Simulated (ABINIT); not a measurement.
**GaP (F-43m): G0W0 in ABINIT against the wavefunction cutoff in GW**

Wanted: the cheapest wavefunction cutoff in GW that holds the gap of GaP (F-43m).

Main program and level: ABINIT 10.8.3; PBE and many-body steps on it, plane waves.

## (1) Set-up

It takes space group F-43m (No. 216, cubic). The conventional cell has a = 5.450 Å, b = 5.450 Å, c = 5.450 Å, α = 90.00°, β = 90.00°, γ = 90.00°. Nearest to Ga lie 4 P at 2.36 Å. Nearest to P lie 4 Ga at 2.36 Å. Farther neighbours are not listed.

As a file:

```cif
data_structure
_symmetry_space_group_name_H-M 'F-43m'
_symmetry_Int_Tables_number 216
_cell_length_a 5.4505
_cell_length_b 5.4505
_cell_length_c 5.4505
_cell_angle_alpha 90.000
_cell_angle_beta 90.000
_cell_angle_gamma 90.000
_cell_volume 161.92
loop_
_atom_site_label
_atom_site_type_symbol
_atom_site_symmetry_multiplicity
_atom_site_Wyckoff_symbol
_atom_site_fract_x
_atom_site_fract_y
_atom_site_fract_z
_atom_site_occupancy
Ga1 Ga 4 a 0.00000 0.00000 0.00000 1
P1 P 4 d 0.25000 0.25000 0.75000 1
```

The cell and positions come from the Crystallography Open Database and are kept as given unless a step says otherwise.

## (2) Screening, 4×4×4 mesh, 32 bands, screening to 106.1 eV

This step: ABINIT 10.8.3; RPA screening on PBE, plane waves, norm-conserving pseudopotentials.

The RPA dielectric matrix is built and inverted for each q.

run.abi reads:

```
acell 3*1.0 Angstrom
rprim 
  0.000000000000 2.725250000000 2.725250000000
  2.725250000000 0.000000000000 2.725250000000
  2.725250000000 2.725250000000 0.000000000000
ntypat 2
znucl 31 15
natom 2
typat 1 2
xred 
  0.000000000000 0.000000000000 0.000000000000
  0.250000000000 0.250000000000 0.250000000000
pp_dirpath "pseudos"
pseudos "Ga.upf, P.upf"
ecut 36
ngkpt 4 4 4
nshiftk 1
shiftk 0 0 0
kptopt 1
chksymbreak 0
istwfk *1
occopt 1
irdwfk 1
optdriver 3
nband 32
ecuteps 3.9
inclvkb 2
awtr 1
symchi 1
ecutwfn 10.8
indata_prefix "in"
outdata_prefix "out"
tmpdata_prefix "tmp"
```

Command:

```bash
> OMP_NUM_THREADS=1 mpirun -n 4 abinit run.abi > log
```

The log of the run:

```text
.Version 10.8.3 of ABINIT. v10.8.2 released Aug 2026.

 Symmetries : space group F-4 3 m (#216); Bravais cF (face-center cubic)
[... echo of the input left out ...]
== DATASET  1 ==================================================================
-   mpi_nproc: 4, omp_nthreads: 1 (-1 if OMP is not activated)

--- !DatasetInfo
iteration_state: {dtset: 1, }
dimensions: {natom: 2, nkpt: 8, mband: 32, nsppol: 1, nspinor: 1, nspden: 1, mpw: 477, }
cutoff_energies: {ecut:  10.8, pawecutdg:  -1.0, }
electrons: {nelect:   1.80000000E+01, charge:   0.00000000E+00, occopt:   1.00000000E+00, tsmear:   1.00000000E-02, }

 SCREENING: Calculation of the susceptibility and dielectric matrices

 Based on a program developped by R.W. Godby, V. Olevano, G. Onida, and L. Reining.
 Incorporated in ABINIT by V. Olevano, G.-M. Rignanese, and M. Torrent.
.Using double precision arithmetic ; gwpc =  8

[... cell and pseudopotentials left out ...]
--------------------------------------------------------------------------------

 ==== K-mesh for the wavefunctions ====
 Number of points in the irreducible wedge :     8
[... list of points left out ...]
 Together with 24 symmetry operations and time-reversal symmetry
 yields    64 points in the full Brillouin Zone.

 ==== Q-mesh for the screening function ====
 Number of points in the irreducible wedge :     8
[... list of points left out ...]
 Together with 24 symmetry operations and time-reversal symmetry
 yields    64 points in the full Brillouin Zone.

 setmesh: FFT mesh size selected  =    18x   18x   18
          total number of points  =         5832

 vcoul_init : cutoff-mode = AUXILIARY_FUNCTION
 q-points for optical limit:   1
     1)      0.000010    0.000020    0.000030

- screening: taking advantage of time-reversal symmetry
- Maximum band index for partially occupied states nbvw = 9
- Remaining bands to be divided among processors   nbcw = 23
- Number of bands treated by each node ~5

 Number of electrons calculated from density =   16.6185; Expected =   18.0000
 average of density, n =  0.060834
 r_s =    1.5773
 omega_plasma =   23.7919 [eV]

 calculating chi0 at frequencies [eV] :
  1    0.000000E+00    0.000000E+00
  2    0.000000E+00    2.379187E+01

--------------------------------------------------------------------------------
  q-point number  1        q = ( 0.000000, 0.000000, 0.000000) [r.l.u.]
--------------------------------------------------------------------------------
[... chi0 elements left out ...]
 For q-point:  0.000010 0.000020 0.000030
  dielectric constant =  18.0982
  dielectric constant without local fields =  19.7322

  Average fulfillment of the sum rule on Im[epsilon] for q-point    1 :     33.89  [%]
[... wings left out ...]
  q-point number  2        q = ( 0.250000, 0.000000, 0.000000) [r.l.u.]
--------------------------------------------------------------------------------
[... chi0 elements left out ...]
  Average fulfillment of the sum rule on Im[epsilon] for q-point    2 :     56.00  [%]

 [... 6 further q-points ...]
```

Elapsed: 3.9 s, on 4 MPI ranks of Arm Neoverse V1, shared host; peak memory 0.27 GiB; 15 s of CPU time.

This step gave:

- ε∞ with local fields, on this mesh, along the program's q direction: 18.10
- the same without local fields: 19.73
- plasma frequency: 23.79 eV
- plane waves in the screening matrix: 113

Local fields lower ε∞ by 8 %. On a Γ-centred mesh this coarse the value itself is usually too large, while a short band sum pulls it down.

## (3) 10.8 Ha

This step: G0W0 on PBE, plane waves, norm-conserving pseudopotentials.

Changes to run.abi since step 2:

```diff
@@ -23,8 +23,17 @@
 irdwfk 1
-optdriver 3
+optdriver 4
 nband 32
+gwcalctyp 0
+ecutsigx 10.8
+symsigma 1
+nkptgw 2
+kptgw 
+  0.0000000000 0.0000000000 0.0000000000
+  0.5000000000 0.5000000000 0.0000000000
+bdgw 
+  7 13
+  8 11
 ecuteps 3.9
-inclvkb 2
-awtr 1
-symchi 1
+irdscr 1
+ppmodel 1
 ecutwfn 10.8
```

The log of the run:

```text
.Version 10.8.3 of ABINIT. v10.8.2 released Aug 2026.

 Symmetries : space group F-4 3 m (#216); Bravais cF (face-center cubic)
[... echo of the input left out ...]
== DATASET  1 ==================================================================
-   mpi_nproc: 4, omp_nthreads: 1 (-1 if OMP is not activated)

--- !DatasetInfo
iteration_state: {dtset: 1, }
dimensions: {natom: 2, nkpt: 8, mband: 32, nsppol: 1, nspinor: 1, nspden: 1, mpw: 477, }
cutoff_energies: {ecut:  10.8, pawecutdg:  -1.0, }
electrons: {nelect:   1.80000000E+01, charge:   0.00000000E+00, occopt:   1.00000000E+00, tsmear:   1.00000000E-02, }

 SIGMA: Calculation of the GW corrections

 Based on a program developped by R.W. Godby, V. Olevano, G. Onida, and L. Reining.
 Incorporated in ABINIT by V. Olevano, G.-M. Rignanese, and M. Torrent.
.Using double precision arithmetic ; gwpc =  8

[... cell and pseudopotentials left out ...]
--------------------------------------------------------------------------------

 ==== K-mesh for the wavefunctions ====
 Number of points in the irreducible wedge :     8
[... list of points left out ...]
 Together with 24 symmetry operations and time-reversal symmetry
 yields    64 points in the full Brillouin Zone.

 ==== Q-mesh for screening function ====
 Number of points in the irreducible wedge :     8
[... list of points left out ...]
 Together with 24 symmetry operations and time-reversal symmetry
 yields    64 points in the full Brillouin Zone.

 vcoul_init : cutoff-mode = AUXILIARY_FUNCTION
 q-points for optical limit:   1
     1)      0.000010    0.000020    0.000030
 setmesh: FFT mesh size selected  =    24x   24x   24
          total number of points  =        13824

 Number of electrons calculated from density =   16.6185; Expected =   18.0000
 average of density, n =  0.060834
 r_s =    1.5773
 omega_plasma =   23.7919 [eV]

 === KS Band Gaps ===
  >>>> For spin  1
   Minimum direct gap =   1.8169 [eV], located at k-point      :   0.0000  0.0000  0.0000
   Fundamental gap    =   1.6526 [eV], Top of valence bands at :   0.0000  0.0000  0.0000
                                       Bottom of conduction at :   0.5000  0.5000  0.0000
 SIGMA fundamental parameters:
 PLASMON POLE MODEL  1
 number of plane-waves for SigmaX                  459
 number of plane-waves for SigmaC and W            113
 number of plane-waves for wavefunctions           459
 number of bands                                    32
 number of independent spin polarizations            1
 number of spinorial components                      1
 number of k-points in IBZ                           8
 number of q-points in IBZ                           8
 number of symmetry operations                      24
 number of k-points in BZ                           64
 number of q-points in BZ                           64
 number of frequencies for dSigma/dE                 9
 frequency step for dSigma/dE [eV]                0.25
 number of omega for Sigma on real axis              0
 max omega for Sigma on real axis  [eV]           0.00
 zcut for avoiding poles [eV]                     0.10

 EPSILON^-1 parameters (SCR file):
 dimension of the eps^-1 matrix on file            113
 dimension of the eps^-1 matrix used               113
 number of plane-waves for wavefunctions           459
 number of bands                                    32
 number of q-points in IBZ                           8
 number of frequencies                               2
 number of real frequencies                          1
 number of imag frequencies                          1

 matrix elements of self-energy operator (all in [eV])

 Perturbative Calculation

--- !SelfEnergy_ee
iteration_state: {dtset: 1, }
kpoint     : [   0.000,    0.000,    0.000, ]
spin       : 1
KS_gap     :    1.817
QP_gap     :    2.541
Delta_QP_KS:    0.724
data: !SigmaeeData |
     Band     E0 <VxcDFT>   SigX SigC(E0)      Z dSigC/dE  Sig(E)    E-E0       E
        7   4.357 -12.436 -14.174   1.814   0.786  -0.273 -12.376   0.059   4.416
        8   4.357 -12.436 -14.174   1.814   0.786  -0.273 -12.376   0.059   4.416
        9   4.357 -12.436 -14.174   1.814   0.786  -0.273 -12.376   0.059   4.416
       10   6.174 -12.631  -8.016  -3.626   0.792  -0.263 -11.848   0.783   6.957
       11   8.244 -11.022  -6.770  -3.519   0.794  -0.260 -10.440   0.582   8.826
       12   8.244 -11.022  -6.770  -3.519   0.794  -0.260 -10.440   0.582   8.826
       13   8.244 -11.022  -6.770  -3.519   0.794  -0.260 -10.440   0.582   8.826

--- !SelfEnergy_ee
iteration_state: {dtset: 1, }
kpoint     : [   0.500,    0.500,    0.000, ]
spin       : 1
KS_gap     :    4.335
QP_gap     :    5.119
Delta_QP_KS:    0.784
data: !SigmaeeData |
     Band     E0 <VxcDFT>   SigX SigC(E0)      Z dSigC/dE  Sig(E)    E-E0       E
        8   1.674 -11.562 -14.606   2.658   0.773  -0.293 -11.861  -0.299   1.375
        9   1.674 -11.562 -14.606   2.658   0.773  -0.293 -11.861  -0.299   1.375
       10   6.010  -9.192  -5.191  -3.403   0.811  -0.234  -8.707   0.485   6.495
       11   6.179 -10.425  -6.161  -3.436   0.804  -0.244  -9.760   0.665   6.844

== END DATASET(S) ==============================================================
================================================================================

 -outvars: echo values of variables after computation  --------
           etotal      0.0000000000E+00
            nband          32
             nkpt           8
          spgroup         216
 [... the other variables as echoed above ...]

 Calculation completed.
```

It took 2.9 s on 4 MPI ranks; peak memory 0.08 GiB; 11 s of CPU time.

Numbers from this step:

* G0W0 gap on the points computed: 2.079 eV
* starting gap on the mesh: 1.653 eV
* k of the valence top: 0, 0, 0
* k of the conduction bottom: 0.5, 0.5, 0
* Z at the valence top: 0.786
* Z at the conduction bottom: 0.811
* least direct G0W0 gap on the computed points: 2.541 eV

## (4) Screening, 4×4×4 mesh, 32 bands, screening to 106.1 eV

This step: RPA screening on PBE, plane waves, norm-conserving pseudopotentials.

Changes to run.abi since step 3:

```diff
@@ -23,18 +23,9 @@
 irdwfk 1
-optdriver 4
+optdriver 3
 nband 32
-gwcalctyp 0
-ecutsigx 10.8
-symsigma 1
-nkptgw 2
-kptgw 
-  0.0000000000 0.0000000000 0.0000000000
-  0.5000000000 0.5000000000 0.0000000000
-bdgw 
-  7 13
-  8 11
 ecuteps 3.9
-irdscr 1
-ppmodel 1
-ecutwfn 10.8
+inclvkb 2
+awtr 1
+symchi 1
+ecutwfn 18
 indata_prefix "in"
```

The log of the run:

```text
.Version 10.8.3 of ABINIT. v10.8.2 released Aug 2026.

 Symmetries : space group F-4 3 m (#216); Bravais cF (face-center cubic)
[... echo of the input left out ...]
== DATASET  1 ==================================================================
-   mpi_nproc: 4, omp_nthreads: 1 (-1 if OMP is not activated)

--- !DatasetInfo
iteration_state: {dtset: 1, }
dimensions: {natom: 2, nkpt: 8, mband: 32, nsppol: 1, nspinor: 1, nspden: 1, mpw: 1008, }
cutoff_energies: {ecut:  18.0, pawecutdg:  -1.0, }
electrons: {nelect:   1.80000000E+01, charge:   0.00000000E+00, occopt:   1.00000000E+00, tsmear:   1.00000000E-02, }

 SCREENING: Calculation of the susceptibility and dielectric matrices

 Based on a program developped by R.W. Godby, V. Olevano, G. Onida, and L. Reining.
 Incorporated in ABINIT by V. Olevano, G.-M. Rignanese, and M. Torrent.
.Using double precision arithmetic ; gwpc =  8

[... cell and pseudopotentials left out ...]
--------------------------------------------------------------------------------

 ==== K-mesh for the wavefunctions ====
 Number of points in the irreducible wedge :     8
[... list of points left out ...]
 Together with 24 symmetry operations and time-reversal symmetry
 yields    64 points in the full Brillouin Zone.

 ==== Q-mesh for the screening function ====
 Number of points in the irreducible wedge :     8
[... list of points left out ...]
 Together with 24 symmetry operations and time-reversal symmetry
 yields    64 points in the full Brillouin Zone.

 setmesh: FFT mesh size selected  =    24x   24x   24
          total number of points  =        13824

 vcoul_init : cutoff-mode = AUXILIARY_FUNCTION
 q-points for optical limit:   1
     1)      0.000010    0.000020    0.000030

- screening: taking advantage of time-reversal symmetry
- Maximum band index for partially occupied states nbvw = 9
- Remaining bands to be divided among processors   nbcw = 23
- Number of bands treated by each node ~5

 Number of electrons calculated from density =   17.8520; Expected =   18.0000
 average of density, n =  0.065349
 r_s =    1.5401
 omega_plasma =   24.6590 [eV]

 calculating chi0 at frequencies [eV] :
  1    0.000000E+00    0.000000E+00
  2    0.000000E+00    2.465904E+01

--------------------------------------------------------------------------------
  q-point number  1        q = ( 0.000000, 0.000000, 0.000000) [r.l.u.]
--------------------------------------------------------------------------------
[... chi0 elements left out ...]
 For q-point:  0.000010 0.000020 0.000030
  dielectric constant =  18.0656
  dielectric constant without local fields =  19.6946

  Average fulfillment of the sum rule on Im[epsilon] for q-point    1 :     32.37  [%]
[... wings left out ...]
  q-point number  2        q = ( 0.250000, 0.000000, 0.000000) [r.l.u.]
--------------------------------------------------------------------------------
[... chi0 elements left out ...]
  Average fulfillment of the sum rule on Im[epsilon] for q-point    2 :     46.83  [%]

 [... 6 further q-points ...]
```

Wall time 4.9 s (4 MPI ranks); peak memory 0.36 GiB; 19 s of CPU time.

This step gave:

```
ε∞ with local fields, on this mesh, along the program's q direction : 18.07
the same without local fields                                       : 19.69
plasma frequency                                                    : 24.66 eV
plane waves in the screening matrix                                 : 113
```

## (5) 18 Ha

The self-energy is evaluated for the states that the input lists, and the levels follow from it, in one-shot runs by the linearised quasiparticle equation.

This step: G0W0 on PBE, plane waves, norm-conserving pseudopotentials.

Changes to run.abi since step 4:

```diff
@@ -23,8 +23,17 @@
 irdwfk 1
-optdriver 3
+optdriver 4
 nband 32
+gwcalctyp 0
+ecutsigx 18
+symsigma 1
+nkptgw 2
+kptgw 
+  0.0000000000 0.0000000000 0.0000000000
+  0.5000000000 0.5000000000 0.0000000000
+bdgw 
+  7 13
+  8 11
 ecuteps 3.9
-inclvkb 2
-awtr 1
-symchi 1
+irdscr 1
+ppmodel 1
 ecutwfn 18
```

The log of the run:

```text
.Version 10.8.3 of ABINIT. v10.8.2 released Aug 2026.

 Symmetries : space group F-4 3 m (#216); Bravais cF (face-center cubic)
[... echo of the input left out ...]
== DATASET  1 ==================================================================
-   mpi_nproc: 4, omp_nthreads: 1 (-1 if OMP is not activated)

--- !DatasetInfo
iteration_state: {dtset: 1, }
dimensions: {natom: 2, nkpt: 8, mband: 32, nsppol: 1, nspinor: 1, nspden: 1, mpw: 1008, }
cutoff_energies: {ecut:  18.0, pawecutdg:  -1.0, }
electrons: {nelect:   1.80000000E+01, charge:   0.00000000E+00, occopt:   1.00000000E+00, tsmear:   1.00000000E-02, }

 SIGMA: Calculation of the GW corrections

 Based on a program developped by R.W. Godby, V. Olevano, G. Onida, and L. Reining.
 Incorporated in ABINIT by V. Olevano, G.-M. Rignanese, and M. Torrent.
.Using double precision arithmetic ; gwpc =  8

[... cell and pseudopotentials left out ...]
--------------------------------------------------------------------------------

 ==== K-mesh for the wavefunctions ====
 Number of points in the irreducible wedge :     8
[... list of points left out ...]
 Together with 24 symmetry operations and time-reversal symmetry
 yields    64 points in the full Brillouin Zone.

 ==== Q-mesh for screening function ====
 Number of points in the irreducible wedge :     8
[... list of points left out ...]
 Together with 24 symmetry operations and time-reversal symmetry
 yields    64 points in the full Brillouin Zone.

 vcoul_init : cutoff-mode = AUXILIARY_FUNCTION
 q-points for optical limit:   1
     1)      0.000010    0.000020    0.000030
 setmesh: FFT mesh size selected  =    27x   27x   27
          total number of points  =        19683

 Number of electrons calculated from density =   17.8520; Expected =   18.0000
[...]
number of omega for Sigma on real axis              0
 max omega for Sigma on real axis  [eV]           0.00
 zcut for avoiding poles [eV]                     0.10

 EPSILON^-1 parameters (SCR file):
 dimension of the eps^-1 matrix on file            113
 dimension of the eps^-1 matrix used               113
 number of plane-waves for wavefunctions           965
 number of bands                                    32
 number of q-points in IBZ                           8
 number of frequencies                               2
 number of real frequencies                          1
 number of imag frequencies                          1

 matrix elements of self-energy operator (all in [eV])

 Perturbative Calculation

--- !SelfEnergy_ee
iteration_state: {dtset: 1, }
kpoint     : [   0.000,    0.000,    0.000, ]
spin       : 1
KS_gap     :    1.817
QP_gap     :    2.370
Delta_QP_KS:    0.553
data: !SigmaeeData |
     Band     E0 <VxcDFT>   SigX SigC(E0)      Z dSigC/dE  Sig(E)    E-E0       E
        7   4.357 -12.762 -14.523   1.843   0.784  -0.276 -12.698   0.063   4.420
        8   4.357 -12.762 -14.523   1.843   0.784  -0.276 -12.698   0.063   4.420
        9   4.357 -12.762 -14.523   1.843   0.784  -0.276 -12.698   0.063   4.420
[...]
--- !SelfEnergy_ee
iteration_state: {dtset: 1, }
kpoint     : [   0.500,    0.500,    0.000, ]
spin       : 1
KS_gap     :    4.335
QP_gap     :    5.111
Delta_QP_KS:    0.776
data: !SigmaeeData |
     Band     E0 <VxcDFT>   SigX SigC(E0)      Z dSigC/dE  Sig(E)    E-E0       E
[...]
10   6.010  -9.318  -5.409  -3.407   0.809  -0.237  -8.913   0.406   6.415
       11   6.179 -10.473  -6.316  -3.450   0.803  -0.246  -9.906   0.568   6.747

== END DATASET(S) ==============================================================
================================================================================

 -outvars: echo values of variables after computation  --------
           etotal      0.0000000000E+00
            nband          32
             nkpt           8
          spgroup         216
 [... the other variables as echoed above ...]

 Calculation completed.
```

The job ended after 3 s (4 MPI ranks; peak memory 0.09 GiB; 12 s of CPU time).

Numbers from this step:

```
G0W0 gap on the points computed              : 1.995 eV
starting gap on the mesh                     : 1.653 eV
k of the valence top                         : 0, 0, 0
k of the conduction bottom                   : 0.5, 0.5, 0
Z at the valence top                         : 0.784
Z at the conduction bottom                   : 0.809
least direct G0W0 gap on the computed points : 2.371 eV
```

The gap on the mesh goes from 1.65 eV to 2.00 eV, a correction of +0.34 eV.

(Continued in part 2 of 2.)

[Paths, hosts, dates, memory and timing lines, banners, echoed tables and standing remarks are left out of the program output.]

[Logs are printed without paths, hosts, clocks, repeated set-up lines and the standing remarks that a program may print on its own settings, such as how far it seeks lower states.]

[Runs of the session that timed out or met a known fault of the program may be left out.]

[Hosts, paths, dates, database ids (printed as entryN), source tags and the programs' standing remarks are cut or masked in the printed files.]

[G0W0 gaps are taken among the corrected bands and points alone; a level outside them can change the order at an edge.]

[Where the unnamed code stands beside ABINIT at settings called matched, ABINIT's density can come from a denser mesh and the files from another edition; pairs whose starting gaps differed by over 0.03 eV were left out, so agreement reads better than it is.]
